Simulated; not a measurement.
**BP (F-43m): H_i (antibonding, by P), q = −1**

How does the lattice of BP (F-43m) respond to H_i (antibonding, by P) at charge −1, and which states lie at the filling edge? The model is a cell of 54 host atoms with 1 H put in.

Program: an electronic-structure code. Level of theory: plane-wave PAW DFT, r2SCAN and HSE06; relaxation and single points of a defect supercell at fixed charge in a uniform background. Results are calculated unless marked as measured.

This is a report of a sequence of runs, with most program output left out.

In doubt: a hybrid run on one k-point (step 3), which bears on gaps, levels and energies.

## Step 1: The starting structure

The cell holds 55 atoms: 27 B, 27 P and 1 H. Its edges and angles: a = 9.623 Å, b = 9.623 Å, c = 9.623 Å, α = 60.0°, β = 60.0°, γ = 60.0°. It derives from BP (space group F-43m). Nearest the centre at fractional (0.189, 0.523, 0.523): H55 at 0.00 Å, P10 at 1.43 Å, B17 at 2.01 Å, B29 at 2.01 Å, B33 at 2.01 Å, P46 at 2.20 Å, P8 at 2.20 Å, P4 at 2.20 Å. The cell carries charge −1.

Structure file:

```xyz
55
Lattice="0.0000 6.8046 6.8046 6.8046 0.0000 6.8046 6.8046 6.8046 0.0000" Properties=species:S:1:pos:R:3 pbc="T T T"
B     0.0000    0.0000    0.0000
P     3.4023    3.4023    3.4023
B     2.2682    2.2682    0.0000
P     5.6705    5.6705    3.4023
B     4.5364    4.5364    0.0000
P     7.9386    7.9386    3.4023
B     2.2682    0.0000    2.2682
P     5.6705    3.4023    5.6705
B     4.5364    2.2682    2.2682
P     7.9386    5.6705    5.6705
B     6.8046    4.5364    2.2682
P    10.2068    7.9386    5.6705
B     4.5364    0.0000    4.5364
P     7.9386    3.4023    7.9386
B     6.8046    2.2682    4.5364
P    10.2068    5.6705    7.9386
B     9.0727    4.5364    4.5364
P    12.4750    7.9386    7.9386
B     0.0000    2.2682    2.2682
P     3.4023    5.6705    5.6705
B     2.2682    4.5364    2.2682
P     5.6705    7.9386    5.6705
B     4.5364    6.8046    2.2682
P     7.9386   10.2068    5.6705
B     2.2682    2.2682    4.5364
P     5.6705    5.6705    7.9386
B     4.5364    4.5364    4.5364
P     7.9386    7.9386    7.9386
B     6.8046    6.8046    4.5364
P    10.2068   10.2068    7.9386
B     4.5364    2.2682    6.8046
P     7.9386    5.6705   10.2068
B     6.8046    4.5364    6.8046
P    10.2068    7.9386   10.2068
B     9.0727    6.8046    6.8046
P    12.4750   10.2068   10.2068
B     0.0000    4.5364    4.5364
P     3.4023    7.9386    7.9386
B     2.2682    6.8046    4.5364
P     5.6705   10.2068    7.9386
B     4.5364    9.0727    4.5364
P     7.9386   12.4750    7.9386
B     2.2682    4.5364    6.8046
P     5.6705    7.9386   10.2068
B     4.5364    6.8046    6.8046
P     7.9386   10.2068   10.2068
B     6.8046    9.0727    6.8046
P    10.2068   12.4750   10.2068
B     4.5364    4.5364    9.0727
P     7.9386    7.9386   12.4750
B     6.8046    6.8046    9.0727
P    10.2068   10.2068   12.4750
B     9.0727    9.0727    9.0727
P    12.4750   12.4750   12.4750
H     7.1123    4.8441    4.8441
```

Screening for the image-charge correction: ε∞ = 9.31, ε0 = 9.42, computed on the host (DFPT, PBEsol, on the r2SCAN cell), and a cell off the functional's own equilibrium shifts the ionic part.

The cell's shortest repeat is 9.6 Å.

## Step 2: Relaxation, r2SCAN

Each atom starts 0.05 Å or so off its site in a random direction: a symmetric start keeps its symmetry, and would miss off-centre moves and Jahn–Teller distortions. Forces are taken on a 2×2×2 shifted mesh. The cell holds 1 electron more than the neutral one, with a uniform background that keeps it neutral on the whole.

File qm1.relax/input.yaml:

```yaml
crystal:
  lattice:
    - [0.0, 2.26818541, 2.26818541]
    - [2.26818541, 0.0, 2.26818541]
    - [2.26818541, 2.26818541, 0.0]
  atoms:
    - { symbol: B, position: [0.0, 0.0, 0.0] }
    - { symbol: P, position: [0.75, 0.75, 0.75] }
  supercell: [3, 3, 3]
  defects:
    - { interstitial: { symbol: H, position: [0.189277, 0.522611, 0.522611] } }
total_charge: -1
basis:
  ecutwfc: 500
  xc_grid: 2
hamiltonian:
  xc: r2scan
  pseudopotentials: { kind: paw, paw: { folder: soft_1 } }
kpoints:
  mp_grid: { grid: [2, 2, 2], shift: [0.5, 0.5, 0.5] }
scf:
  occupations: { method: fixed }
  max_iter: 60
output:
  forces: true
  charged_corrections:
    epsilon: 9.31
    static_epsilon: 9.42
    defect_position: [0.189277, 0.522611, 0.522611]
relax:
  f_tol: 0.02
  max_steps: 60
  random_displacement: { amplitude: 0.05, seed: 8336 }
checkpoint:
  write: "../qm1.relax.run"
  compress: false
  write_wavefunctions: true
  write_every: 100000
```

The run is started by

```
$ dft run input.yaml --threads 8 --pin off --max-ram 18841MiB --backend cpu --events-out ev --progress --plain --runs-dir out
```

Run time: 86 s. Hardware: 8 threads of Arm Neoverse V1, shared host; peak memory 3.1 GiB.

Relaxation path:

```tsv
step	energy less that of the first step (eV)	largest force component (eV/Å)
1	0.0000	1.9617
2	-1.6828	1.2818
3	-2.2038	0.2291
4	-2.2426	0.0585
5	-2.2432	0.0352
6	-2.2438	0.0127
```

The atoms that moved most (Å, from the sites as typed, ahead of the random displacement, the mean shift of all atoms taken out):

```tsv
atom	dx	dy	dz	length
H55	-0.303	-0.304	-0.303	0.526
P4	0.031	-0.019	0.031	0.047
P8	0.030	0.031	-0.019	0.047
P46	-0.019	0.031	0.030	0.047
P10	-0.021	-0.021	-0.021	0.036
B29	0.006	0.031	0.006	0.032
B17	0.031	0.006	0.005	0.032
B33	0.005	0.006	0.031	0.032
```

The largest force component ends at 0.0127 eV/Å, within the tolerance of 0.02 eV/Å. The energy fell by 2.24 eV, counted from the randomly displaced start.

Neighbours of H55 at the end:

```tsv
atom	distance (Å)
P8	1.920
P46	1.920
P4	1.921
P10	1.921
B15	2.290
B27	2.291
B11	2.291
B33	2.294
B17	2.294
B29	2.295
```

## Step 3: Relaxation, HSE06

A change of functional changes the forces, most of all where a carrier localises, so the structure is relaxed again under HSE06.

The sampling is now one point at (¼, ¼, ¼).

File qm1.hrelax/input.yaml:

```yaml
crystal:
  checkpoint: "../qm1.relax.run"
  host: checkpoint
total_charge: -1
basis:
  ecutwfc: 420
  xc_grid: 2
hamiltonian:
  xc: hse06
  pseudopotentials: { kind: paw, paw: { folder: soft_1 } }
kpoints:
  mp_grid: { grid: [1, 1, 1], shift: [0.25, 0.25, 0.25] }
scf:
  occupations: { method: fixed }
  max_iter: 60
output:
  forces: true
  charged_corrections:
    epsilon: 9.31
    static_epsilon: 9.42
    defect_position: [0.189277, 0.522611, 0.522611]
relax:
  f_tol: 0.03
  max_steps: 40
  escape_saddle: false
checkpoint:
  write: "../qm1.hrelax.run"
  compress: false
  write_wavefunctions: true
  write_every: 100000
```

The job ended after 2 min (8 threads; peak memory 1.4 GiB; 16 min of CPU time).

Step by step:

```tsv
step	energy less that of the first step (eV)	largest force component (eV/Å)
1	0.0000	0.3446
2	-0.0290	0.1906
3	-0.0384	0.0412
4	-0.0389	0.0243
```

The atoms that moved most (Å):

```tsv
atom	dx	dy	dz	length
H55	-0.036	-0.036	-0.036	0.063
B23	-0.001	0.016	-0.001	0.016
B31	-0.001	-0.001	0.016	0.016
B53	0.016	-0.001	-0.001	0.016
B15	0.005	0.012	0.005	0.014
B27	0.012	0.005	0.005	0.014
B11	0.005	0.005	0.012	0.014
P34	0.001	0.001	-0.008	0.008
```

The largest force component ends at 0.0243 eV/Å, within the tolerance of 0.03 eV/Å. The energy fell by 0.04 eV.

Neighbours of H55 at the end:

```tsv
atom	distance (Å)
P8	1.896
P4	1.896
P46	1.896
P10	1.980
B11	2.243
B27	2.243
B15	2.243
B29	2.328
B33	2.328
B17	2.328
```

## Step 4: Levels and charges at this geometry

The relaxed structure is kept and the sampling changed to a 2×2×2 shifted mesh. This run also reports how far each state near the gap is spread.

The sampling is now a 2×2×2 shifted mesh.

File qm1.hyb/input.yaml:

```yaml
crystal:
  checkpoint: "../qm1.hrelax.run"
  host: checkpoint
total_charge: -1
basis:
  ecutwfc: 420
  xc_grid: 2
hamiltonian:
  xc: hse06
  pseudopotentials: { kind: paw, paw: { folder: soft_1 } }
kpoints:
  mp_grid: { grid: [2, 2, 2], shift: [0.5, 0.5, 0.5] }
scf:
  occupations: { method: fixed }
  max_iter: 60
output:
  forces: true
  charged_corrections:
    epsilon: 9.31
    static_epsilon: 9.42
    defect_position: [0.189277, 0.522611, 0.522611]
  eigenvalues: true
  eigenstates: { localisation: true }
  populations: true
checkpoint:
  read: "../qm1.hrelax.run"
  write: "../qm1.hyb.run"
  compress: false
  write_wavefunctions: false
  write_every: 100000
```

Elapsed: 1.8 min, on 8 threads; peak memory 5.3 GiB.

Under HSE06 at a 2×2×2 shifted mesh the largest force component on this structure is 0.37 eV/Å, so it isn't at rest in these settings.

From eigenstates.tsv, first k-point; energies on the run's zero. The participation number counts the atoms that a state is spread over, of 55; bands count from 0.

```tsv
spin	band	energy (eV)	occupation	participation	largest share on	share
both	103	7.627	2.00	52.7	B53	0.03
both	104	7.627	2.00	52.7	B23	0.03
both	105	7.913	2.00	52.3	B35	0.03
both	106	8.601	2.00	52.7	B23	0.03
both	107	8.601	2.00	52.7	B53	0.03
both	108	8.940	2.00	9.2	H55	0.30
both	109	11.214	0.00	53.7	P38	0.02
both	110	11.214	0.00	53.7	P38	0.02
both	111	11.324	0.00	50.4	P38	0.03
both	112	11.576	0.00	49.8	B13	0.03
both	113	11.576	0.00	49.8	B5	0.03
```

Under HSE06 at the first k-point of a 2×2×2 shifted mesh, the highest filled state is spread over 9 of 55 atoms, and the lowest empty one, 2.27 eV above it, is spread over 54 of 55 atoms.

Löwdin populations of the atoms near the centre, and their excess over far atoms of the same element, which can also hold differences between inequivalent host sites (the log counts sites from 0):

```tsv
atom	distance from the centre (Å)	electrons	excess
H55	0.58	1.240	-
P10	1.40	4.279	-0.036
B29	2.03	3.653	0.007
B17	2.04	3.653	0.007
B33	2.04	3.653	0.007
P4	2.14	4.280	-0.036
P46	2.15	4.280	-0.036
P8	2.15	4.280	-0.036
```

From the caveats of place-levels on the HSE06 run of this state at a 2×2×2 shifted mesh, each cut to its opening words:

- charge −1: how wide its charge is, is not read beside other atoms or cores, and a band state would take no correction
- charge −1: its alignment with the host at atomic sites is doubtful: the mean over the far sites moves by +0.0596 eV from their farther parts to their nearer, more than [...]
- charge −1: the host's ions (past the first shell or, of a walk that freed a part, those that it held) aren't shown at rest: they stand up to 0.049 Å off their sites, 3.76 [...]

## Step 5: Outcome

```
charge                                                                 : −1
total moment                                                           : none, the run has no spin polarisation
energy gained in the first finished relaxation of this state as set up : 2.24 eV, from the start as set up
largest displacement from the places given at the start (HSE06)        : 0.60 Å, counted against the far atoms
neighbours of H55 (HSE06)                                              : P 1.90, P 1.90, P 1.90, P 1.98, B 2.24, B 2.24, B 2.24 Å
correction by place-levels, image charge and alignment (HSE06)         : 0.22 eV
highest filled state at the first k-point                              : spread over 9 of 55 atoms
lowest empty state at the first k-point                                : 2.27 eV above it, spread over 54 of 55 atoms
```

In words: At charge −1 the cell relaxes by 2.24 eV from its start (a figure that depends in part on that start) in its first finished relaxation; after the last one (HSE06) atoms stand up to 0.60 Å from the places given at the start; at the first k-point the highest filled state is spread over 9 of 55 atoms and the lowest empty one lies 2.27 eV above it. place-levels (HSE06) holds charge −1 at 0 μB, and puts (0/−1) at 0.99 eV (no change of the lowest state) above the valence top, with a gap of 1.87 eV. The energy fell by 2.244 eV from the randomly displaced start; against the sites as typed, H55 ends farthest off, by 0.53 Å, once the mean shift is taken out. Under HSE06, first to last step the energy falls by 0.039 eV; the largest move, 0.06 Å, is that of H55. Judged within 0.08 Å, the space group went from F-43m to R3m. Keep in mind: force components of up to 0.37 eV/Å remain in a run at the final settings.

[Logs are printed without paths, hosts, clocks, repeated set-up lines and the standing remarks that a program may print on its own settings, such as how far it seeks lower states.]

[Hosts, paths, dates, database ids (printed as entryN), source tags and the programs' standing remarks are cut or masked in the printed files.]

[A defect's name tells the site on which it was built; relaxed atoms can leave that site.]

[For some hosts the program warned that the k-mesh of the response run may be too coarse for force constants and the static dielectric constant; such warnings are not shown here.]
